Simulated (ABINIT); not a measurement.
Planning a run of ABINIT 10.8.3 on LiBr (Fm-3m). The input:

```
acell 3*1.0 Angstrom
rprim 
  0.000000000000 2.750650000000 2.750650000000
  2.750650000000 0.000000000000 2.750650000000
  2.750650000000 2.750650000000 0.000000000000
ntypat 2
znucl 3 35
natom 2
typat 1 2
xred 
  0.000000000000 0.000000000000 0.000000000000
  0.500000000000 0.500000000000 0.500000000000
pp_dirpath "pseudos"
pseudos "Li.upf, Br.upf"
ecut 33
ngkpt 4 4 4
nshiftk 1
shiftk 0 0 0
kptopt 1
chksymbreak 0
istwfk *1
occopt 1
irdwfk 1
optdriver 4
nband 36
gwcalctyp 28
ecutsigx 33
symsigma 0
nkptgw 8
kptgw 
  0.0000000000 0.0000000000 0.0000000000
  0.2500000000 0.0000000000 0.0000000000
  0.5000000000 0.0000000000 0.0000000000
  0.2500000000 0.2500000000 0.0000000000
  0.5000000000 0.2500000000 0.0000000000
  -0.2500000000 0.2500000000 0.0000000000
  0.5000000000 0.5000000000 0.0000000000
  -0.2500000000 0.5000000000 0.2500000000
bdgw 
  1 15
  1 15
  1 15
  1 15
  1 15
  1 15
  1 15
  1 15
ecuteps 4
irdscr 1
ppmodel 1
irdqps 1
rhoqpmix 0.3
indata_prefix "in"
outdata_prefix "out"
tmpdata_prefix "tmp"
```

```sh
OMP_NUM_THREADS=1 mpirun -n 4 abinit run.abi > log
```

Q: Estimate wall time and host memory on 4 MPI ranks of Intel Xeon Platinum 8488C (Sapphire Rapids), shared host.

It took 33 s; on shared hardware allow 16 s to 66 s. Peak host memory was 1.0 GiB.

[Paths, hosts, dates, memory and timing lines, banners, echoed tables and standing remarks are left out of the program output.]

[Logs are printed without paths, hosts, clocks, repeated set-up lines and the standing remarks that a program may print on its own settings, such as how far it seeks lower states.]

[Runs of the session that timed out or met a known fault of the program may be left out.]

[Hosts, paths, dates, database ids (printed as entryN), source tags and the programs' standing remarks are cut or masked in the printed files.]

[G0W0 gaps are taken among the corrected bands and points alone; a level outside them can change the order at an edge.]

[Where the unnamed code stands beside ABINIT at settings called matched, ABINIT's density can come from a denser mesh and the files from another edition; pairs whose starting gaps differed by over 0.03 eV were left out, so agreement reads better than it is.]
